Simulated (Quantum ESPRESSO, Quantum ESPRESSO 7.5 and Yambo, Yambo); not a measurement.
# SnS2 (P-3m1): Bethe-Salpeter spectra with Yambo

Aim: follow the lowest exciton of SnS2 (P-3m1) as the mesh is refined.

Calculated with Quantum ESPRESSO 7.5 and Yambo 5.3.0; PBE and many-body steps on it, plane waves.

This is a report of a sequence of runs, with most program output left out.

### 1. Starting point

It takes space group P-3m1 (No. 164, trigonal). The conventional cell has a = 3.646 Å, b = 3.646 Å, c = 5.893 Å, α = 90.00°, β = 90.00°, γ = 120.00°. Nearest to Sn lie 6 S at 2.58 Å. S has 3 Sn at 2.58 Å nearest. Farther neighbours and most contacts between anions are not listed.

Geometry: measured lattice (from a paper); atoms relaxed with PBE; the structure entry is the Materials Project's. The runs that relaxed it are not among those shown.

### 2. Empty states on the mesh, 6×6×4 mesh, 117 bands

This step: Quantum ESPRESSO 7.5; DFT, PBE, plane waves, norm-conserving pseudopotentials.

The sums over transitions need many empty states on a uniform mesh; this step solves for them.

Contents of pw.in:

```
&control
  calculation = 'nscf'
  prefix = 'x'
  outdir = 'o'
  pseudo_dir = 'pseudo'
/
&system
  ibrav = 0
  nat = 3
  ntyp = 2
  ecutwfc = 84.0
  nbnd = 117
  force_symmorphic = .true.
/
&electrons
  conv_thr = 1e-9
  electron_maxstep = 80
  diago_full_acc = .true.
  diago_thr_init = 5e-6
/
ATOMIC_SPECIES
  Sn 118.71 Sn.upf
  S 32.06 S.upf
CELL_PARAMETERS angstrom
  3.6455998776 0.0000000284 0.0000000000
  -1.8227999634 3.1571820918 0.0000000000
  0.0000000000 0.0000000000 5.8934000000
ATOMIC_POSITIONS crystal
  Sn 0.0000000000 0.0000000000 0.0000000000
  S 0.3333333333 0.6666666667 0.2527495579
  S 0.6666666667 0.3333333333 0.7472504421
K_POINTS automatic
  6 6 4 0 0 0
```

The run is started by

```
$ OMP_NUM_THREADS=1 mpirun -n 4 pw.x -nk 4 -in pw.in > pw.out
```

It took 37 s on 4 MPI ranks of Arm Neoverse V1, shared host; peak memory 0.46 GiB.

This step gave:

- gap: 1.444 eV
- k of the valence top: 0, 0, 0
- k of the conduction bottom: 0, -0.5, 0.25
- least direct gap: 1.885 eV
- k points computed: 24
- lowest point of the top converged band, above the valence top: 65.5648 eV

On this mesh the gap is 1.444 eV.

The density comes from a self-consistent run that is not shown.

### 3. Conversion and set-up

This step: Yambo 5.3.0; conversion and set-up on PBE, plane waves, norm-conserving pseudopotentials.

The states are converted to the many-body program's format and the q mesh is built.

The run is started by

```
$ (cd o/x.save; p2y > p2y.log; mv SAVE ../..); yambo > setup.log
```

### 4. Screening and self-energy, 6×6×4 mesh, 117 bands, screening to 149.7 eV

Now the one-shot GW correction: screening in the RPA, then the self-energy of the levels asked for.

This step: G0W0 on PBE, plane waves, norm-conserving pseudopotentials.

Contents of gw1.in:

```
HF_and_locXC
gw0
dyson
ppa
em1d
rim_cut
RandQpts= 1000000
RandGvec= 1 RL
EXXRLvcs= 84 Ry
VXCRLvcs= 336 Ry
Chimod= "HARTREE"
% BndsRnXp
 1 | 117 |
%
NGsBlkXp= 11 Ry
% LongDrXp
 1 | 1 | 1 |
%
% GbndRnge
 1 | 117 |
%
DysSolver= "n"
ExtendOut
PPAPntXp= 27.21138 eV
% QPkrange
 1 | 1 | 16 | 19 |
 11 | 11 | 16 | 19 |
%
```

The run is started by

```
$ OMP_NUM_THREADS=1 mpirun -n 4 yambo -F gw1.in -J gw1 -C gw1 > gw1.log
```

This step gave:

```yaml
g0w0_gap_on_the_points_computed: 2.401 eV
starting_gap_on_the_mesh: 1.444 eV
k_of_the_valence_top: 0, 0, 0
k_of_the_conduction_bottom: 0, -0.5, 0.25
least_direct_g0w0_gap_on_the_computed_points: 2.812 eV
```

The gap on the mesh goes from 1.44 eV to 2.40 eV, a correction of +0.96 eV.

The gap opens by 0.957 eV; the next steps shift the empty bands rigidly by 0.926 eV, the correction at the start's least direct gap.

### 5. Empty states on the mesh, 6×6×4 mesh, 32 bands

This step: Quantum ESPRESSO 7.5; DFT, PBE, plane waves, norm-conserving pseudopotentials.

Changes to pw.in since step 2:

```diff
@@ -11,3 +11,3 @@
   ecutwfc = 84.0
-  nbnd = 117
+  nbnd = 32
   force_symmorphic = .true.
```

The run is started by

```
$ OMP_NUM_THREADS=1 mpirun -n 4 pw.x -nk 4 -in pw.in > pw.out
```

Run time: 8.8 s. Hardware: 4 MPI ranks; peak memory 0.3 GiB; 35 s of CPU time.

This step gave:

* gap: 1.444 eV
* k of the valence top: 0, 0, 0
* k of the conduction bottom: 0, -0.5, 0.25
* least direct gap: 1.885 eV
* k points computed: 24
* lowest point of the top converged band, above the valence top: 14.13 eV

On this mesh the gap is 1.444 eV.

### 6. Conversion and set-up

This step: Yambo 5.3.0; conversion and set-up on PBE, plane waves, norm-conserving pseudopotentials.

The run is started by

```
$ (cd o/x.save; p2y > p2y.log; mv SAVE ../..); yambo > setup.log
```

### 7. Excitons

Light makes an electron and a hole together. The Bethe-Salpeter equation adds their screened attraction and their exchange, in a window of bands around the gap.

This step: Bethe-Salpeter equation on PBE with a scissors shift, plane waves, norm-conserving pseudopotentials.

Contents of bse3.in:

```
optics
bss
bse
em1s
dipoles
rim_cut
RandQpts= 1000000
RandGvec= 1 RL
Chimod= "HARTREE"
BSKmod= "SEX"
BSEmod= "resonant"
BSSmod= "d"
BSENGexx= 20 Ry
BSENGBlk= 4 Ry
% BSEQptR
 1 | 1 |
%
% BSEBands
 13 | 18 |
%
% BEnRange
 0 | 5 | eV
%
% BDmRange
 0.1 | 0.1 | eV
%
BEnSteps= 101
% BLongDir
 1 | 0 | 0 |
%
% BndsRnXs
 5 | 32 |
%
NGsBlkXs= 4 Ry
% LongDrXs
 1 | 1 | 1 |
%
% KfnQP_E
 0.926 | 1.0 | 1.0 |
%
WRbsWF
FFTGvecs= 38 Ry
```

The run is started by

```
$ OMP_NUM_THREADS=1 mpirun -n 4 yambo -F bse3.in -J bse3 -C bse3 > bse3.log
```

This step gave:

```
transitions in the window                                      : 720
direct gap of the transition levels                            : 2.811 eV
lowest state                                                   : 2.479 eV
first strong exciton (over a fiftieth of the strongest listed) : 2.616 eV
binding of the lowest state below the direct gap               : 0.3324 eV
Coulomb term of one mesh cell                                  : 0.2481 eV
```

The binding is 1.3 times the screened Coulomb term of one mesh cell (0.25 eV), so it is not shown settled.

The lowest state lies at 2.479 eV, 0.332 eV under the direct gap.

Lines within 3 meV are set at the lowest of them, and the highest group, which the list may cut short, is left out. Lines of the exciton spectrum (strongest = 100):

```
position (eV)  lines merged  strength, relative
        2.479             1                 0.0
        2.504             2                 0.0
        2.616             3                 100
        2.639             1                 0.0
        2.728             3                 0.0
        2.757             1                 0.0
        2.765             2                 0.0
        2.772             3                 1.7
        2.779             2                 0.0
        2.817             4                 0.0
```

Field along x; broadening 0.1 eV; transition window only. Limits: finite bands, cutoff and mesh; no spin-orbit coupling; exciton not shown settled in the k mesh. Table of ε₂ by photon energy; read off at these points:

```
photon energy (eV)     BSE  no electron-hole interaction
              0.00  0.0488                        0.0385
              0.15  0.0528                        0.0413
              0.25  0.0558                        0.0434
              0.40  0.0608                        0.0468
              0.55  0.0666                        0.0507
              0.70  0.0732                        0.0552
              0.80  0.0783                        0.0585
              0.95  0.0870                        0.0641
              1.10  0.0974                        0.0707
              1.20   0.105                        0.0757
              1.35   0.120                        0.0844
              1.50   0.138                        0.0949
              1.60   0.153                         0.103
              1.75   0.180                         0.118
              1.90   0.219                         0.138
              2.05   0.276                         0.165
              2.15   0.333                         0.189
              2.30   0.485                         0.241
              2.45   0.908                         0.335
              2.55    1.80                         0.461
              2.70    1.89                          1.04
              2.85    1.79                          1.85
              2.95    2.93                          1.20
              3.10    6.88                          1.38
              3.20    9.95                          2.28
              3.25    8.38                          3.19
              3.40    4.19                          7.29
              3.50    4.80                          5.67
              3.65    6.73                          3.62
              3.80    5.81                          5.06
              3.90    8.80                          5.13
              4.05    9.72                          4.16
              4.20    16.9                          6.98
              4.30    26.9                          5.96
              4.45    15.1                          5.52
              4.60    8.96                          10.5
              4.75    6.17                          19.6
              4.85    6.91                          14.8
              5.00    4.49                          10.6
```

### 8. Triplet (no exchange term)

bse4.in, as its differences from bse3.in of step 7:

```diff
@@ -12,3 +12,3 @@
 BSSmod= "d"
-BSENGexx= 20 Ry
+BSENGexx= 1 RL
 BSENGBlk= 4 Ry
```

The run is started by

```
$ OMP_NUM_THREADS=1 mpirun -n 4 yambo -F bse4.in -J bse4,bse3_W -C bse4 > bse4.log
```

The lowest triplet lies at 2.441 eV; without spin-orbit coupling triplets are dark, so no spectrum is read.

### 9. Empty states on the mesh, 9×9×6 mesh, 32 bands

This step: Quantum ESPRESSO 7.5; DFT, PBE, plane waves, norm-conserving pseudopotentials.

Changes to pw.in since step 5:

```diff
@@ -32,2 +32,2 @@
 K_POINTS automatic
-  6 6 4 0 0 0
+  9 9 6 0 0 0
```

The run is started by

```
$ OMP_NUM_THREADS=1 mpirun -n 4 pw.x -nk 4 -in pw.in > pw.out
```

It took 20 s on 4 MPI ranks; peak memory 0.3 GiB.

Numbers from this step:

```yaml
gap: 1.348 eV
k_of_the_valence_top: 0.1111, 0.1111, 0
k_of_the_conduction_bottom: 0, 0.4444, 0.3333
least_direct_gap: 1.888 eV
k_points_computed: 62
lowest_point_of_the_top_converged_band_above_the_valence_top: 14.12 eV
```

On this mesh the gap is 1.348 eV.

### 10. Conversion and set-up

This step: Yambo 5.3.0; conversion and set-up on PBE, plane waves, norm-conserving pseudopotentials.

The run is started by

```
$ (cd o/x.save; p2y > p2y.log; mv SAVE ../..); yambo > setup.log
```

### 11. k mesh (9×9×6)

This step: Bethe-Salpeter equation on PBE with a scissors shift, plane waves, norm-conserving pseudopotentials.

bse6.in, as its differences from bse4.in of step 8:

```diff
@@ -12,3 +12,3 @@
 BSSmod= "d"
-BSENGexx= 1 RL
+BSENGexx= 20 Ry
 BSENGBlk= 4 Ry
```

The run is started by

```
$ OMP_NUM_THREADS=1 mpirun -n 4 yambo -F bse6.in -J bse6 -C bse6 > bse6.log
```

Numbers from this step:

```
transitions in the window                                      : 2430
direct gap of the transition levels                            : 2.814 eV
lowest state                                                   : 2.544 eV
first strong exciton (over a fiftieth of the strongest listed) : 2.644 eV
binding of the lowest state below the direct gap               : 0.2701 eV
Coulomb term of one mesh cell                                  : 0.1726 eV
```

The binding is 1.6 times the screened Coulomb term of one mesh cell (0.17 eV), so it is not shown settled.

The lowest state lies at 2.544 eV, 0.270 eV under the direct gap.

### 12. Triplet (no exchange term)

bse7.in, as its differences from bse6.in of step 11:

```diff
@@ -12,3 +12,3 @@
 BSSmod= "d"
-BSENGexx= 20 Ry
+BSENGexx= 1 RL
 BSENGBlk= 4 Ry
```

The run is started by

```
$ OMP_NUM_THREADS=1 mpirun -n 4 yambo -F bse7.in -J bse7,bse6_W -C bse7 > bse7.log
```

The lowest triplet lies at 2.503 eV; without spin-orbit coupling triplets are dark, so no spectrum is read.

### 13. Empty states on the mesh, 12×12×6 mesh, 32 bands

This step: Quantum ESPRESSO 7.5; DFT, PBE, plane waves, norm-conserving pseudopotentials.

Changes to pw.in since step 9:

```diff
@@ -32,2 +32,2 @@
 K_POINTS automatic
-  9 9 6 0 0 0
+  12 12 6 0 0 0
```

The run is started by

```
$ OMP_NUM_THREADS=1 mpirun -n 4 pw.x -nk 4 -in pw.in > pw.out
```

The job ended after 32 s (4 MPI ranks; peak memory 0.3 GiB; 2.2 min of CPU time).

This step gave:

```
gap                                                           : 1.359 eV
k of the valence top                                          : 0.0833, 0.0833, 0
k of the conduction bottom                                    : 0, 0.4167, 0.3333
least direct gap                                              : 1.907 eV
k points computed                                             : 100
lowest point of the top converged band, above the valence top : 14.10 eV
```

On this mesh the gap is 1.359 eV.

### 14. Conversion and set-up

This step: Yambo 5.3.0; conversion and set-up on PBE, plane waves, norm-conserving pseudopotentials.

The run is started by

```
$ (cd o/x.save; p2y > p2y.log; mv SAVE ../..); yambo > setup.log
```

### 15. k mesh (12×12×6)

This step: Bethe-Salpeter equation on PBE with a scissors shift, plane waves, norm-conserving pseudopotentials.

bse9.in, as its differences from bse7.in of step 12:

```diff
@@ -12,3 +12,3 @@
 BSSmod= "d"
-BSENGexx= 1 RL
+BSENGexx= 20 Ry
 BSENGBlk= 4 Ry
@@ -18,3 +18,3 @@
 % BSEBands
- 13 | 18 |
+ 14 | 18 |
 %
```

The run is started by

```
$ OMP_NUM_THREADS=1 mpirun -n 4 yambo -F bse9.in -J bse9 -C bse9 > bse9.log
```

Numbers from this step:

| Quantity | Value |
| --- | --- |
| transitions in the window | 3456 |
| direct gap of the transition levels | 2.833 eV |
| lowest state | 2.574 eV |
| first strong exciton (over a fiftieth of the strongest listed) | 2.681 eV |
| binding of the lowest state below the direct gap | 0.2585 eV |
| Coulomb term of one mesh cell | 0.1432 eV |

The binding is 1.8 times the screened Coulomb term of one mesh cell (0.14 eV), so it is not shown settled.

The lowest state lies at 2.574 eV, 0.258 eV under the direct gap.

Field along x; broadening 0.1 eV; transition window only. Limits: finite bands, cutoff and mesh; no spin-orbit coupling; exciton not shown settled in the k mesh. Table of ε₂ by photon energy; read off at these points:

```
photon energy (eV)     BSE  no electron-hole interaction
              0.00  0.0402                        0.0322
              0.15  0.0434                        0.0346
              0.25  0.0458                        0.0363
              0.40  0.0498                        0.0391
              0.55  0.0544                        0.0423
              0.70  0.0596                        0.0459
              0.80  0.0636                        0.0486
              0.95  0.0703                        0.0531
              1.10  0.0783                        0.0583
              1.20  0.0845                        0.0623
              1.35  0.0953                        0.0691
              1.50   0.109                        0.0773
              1.60   0.119                        0.0837
              1.75   0.139                        0.0952
              1.90   0.165                         0.110
              2.05   0.201                         0.129
              2.15   0.235                         0.145
              2.30   0.310                         0.178
              2.45   0.461                         0.230
              2.55   0.691                         0.289
              2.70    1.50                         0.487
              2.85    2.22                          1.05
              2.95    2.66                          1.23
              3.10    3.32                          1.78
              3.25    5.05                          2.25
              3.40    4.80                          3.44
              3.50    5.21                          3.62
              3.65    6.20                          3.86
              3.80    5.84                          4.95
              3.90    6.85                          4.84
              4.05    10.9                          4.68
              4.20    13.0                          5.35
              4.30    17.8                          5.90
              4.35    18.3                          5.91
              4.45    13.1                          6.89
              4.60    10.2                          10.3
              4.75    8.04                          10.5
              4.85    6.49                          11.8
              5.00    5.99                          9.47
```

The window of bands is narrower than in the first exciton run, so this row is not like for like with it.

The program warns that the window of bands cuts a degenerate level, which breaks the symmetry of states and spectrum.

### 16. Triplet (no exchange term)

bse10.in, as its differences from bse9.in of step 15:

```diff
@@ -12,3 +12,3 @@
 BSSmod= "d"
-BSENGexx= 20 Ry
+BSENGexx= 1 RL
 BSENGBlk= 4 Ry
```

The run is started by

```
$ OMP_NUM_THREADS=1 mpirun -n 4 yambo -F bse10.in -J bse10,bse9_W -C bse10 > bse10.log
```

The lowest triplet lies at 2.527 eV; without spin-orbit coupling triplets are dark, so no spectrum is read.

The program warns that the window of bands cuts a degenerate level, which breaks the symmetry of states and spectrum.

### 17. Empty states on the mesh, 15×15×8 mesh, 32 bands

This step: Quantum ESPRESSO 7.5; DFT, PBE, plane waves, norm-conserving pseudopotentials.

Changes to pw.in since step 13:

```diff
@@ -32,2 +32,2 @@
 K_POINTS automatic
-  12 12 6 0 0 0
+  15 15 8 0 0 0
```

The run is started by

```
$ OMP_NUM_THREADS=1 mpirun -n 4 pw.x -nk 4 -in pw.in > pw.out
```

Elapsed: 60 s, on 4 MPI ranks; peak memory 0.3 GiB.

Numbers from this step:

| Property | Result |
| --- | --- |
| gap | 1.340 eV |
| k of the valence top | 0.0667, 0.0667, 0 |
| k of the conduction bottom | 0, 0.4667, 0.375 |
| least direct gap | 1.857 eV |
| k points computed | 192 |
| lowest point of the top converged band, above the valence top | 14.10 eV |

On this mesh the gap is 1.340 eV.

### 18. Conversion and set-up

This step: Yambo 5.3.0; conversion and set-up on PBE, plane waves, norm-conserving pseudopotentials.

The run is started by

```
$ (cd o/x.save; p2y > p2y.log; mv SAVE ../..); yambo > setup.log
```

### 19. k mesh (15×15×8)

This step: Bethe-Salpeter equation on PBE with a scissors shift, plane waves, norm-conserving pseudopotentials.

bse12.in, as its differences from bse10.in of step 16:

```diff
@@ -12,3 +12,3 @@
 BSSmod= "d"
-BSENGexx= 1 RL
+BSENGexx= 20 Ry
 BSENGBlk= 4 Ry
@@ -18,3 +18,3 @@
 % BSEBands
- 14 | 18 |
+ 15 | 18 |
 %
```

The run is started by

```
$ OMP_NUM_THREADS=1 mpirun -n 4 yambo -F bse12.in -J bse12 -C bse12 > bse12.log
```

This step gave:

* transitions in the window: 5400
* direct gap of the transition levels: 2.783 eV
* lowest state: 2.580 eV
* first strong exciton (over a fiftieth of the strongest listed): 2.668 eV
* binding of the lowest state below the direct gap: 0.2023 eV
* Coulomb term of one mesh cell: 0.1123 eV

The binding is 1.8 times the screened Coulomb term of one mesh cell (0.11 eV), so it is not shown settled.

The lowest state lies at 2.580 eV, 0.202 eV under the direct gap.

The window of bands is narrower than in the first exciton run, so this row is not like for like with it.

The program warns that the window of bands cuts a degenerate level, which breaks the symmetry of states and spectrum.

### 20. Triplet (no exchange term)

bse13.in, as its differences from bse12.in of step 19:

```diff
@@ -12,3 +12,3 @@
 BSSmod= "d"
-BSENGexx= 20 Ry
+BSENGexx= 1 RL
 BSENGBlk= 4 Ry
```

The run is started by

```
$ OMP_NUM_THREADS=1 mpirun -n 4 yambo -F bse13.in -J bse13,bse12_W -C bse13 > bse13.log
```

The lowest triplet lies at 2.533 eV; without spin-orbit coupling triplets are dark, so no spectrum is read.

The program warns that the window of bands cuts a degenerate level, which breaks the symmetry of states and spectrum.

(Part 1 of 2 ends here.)

[Paths, hosts, dates, memory and timing lines, banners, echoed tables and standing remarks are left out of the program output.]

[Logs are printed without paths, hosts, clocks, repeated set-up lines and the standing remarks that a program may print on its own settings, such as how far it seeks lower states.]

[Runs of the session that timed out or met a known fault of the program may be left out.]

[Hosts, paths, dates, database ids (printed as entryN), source tags and the programs' standing remarks are cut or masked in the printed files.]
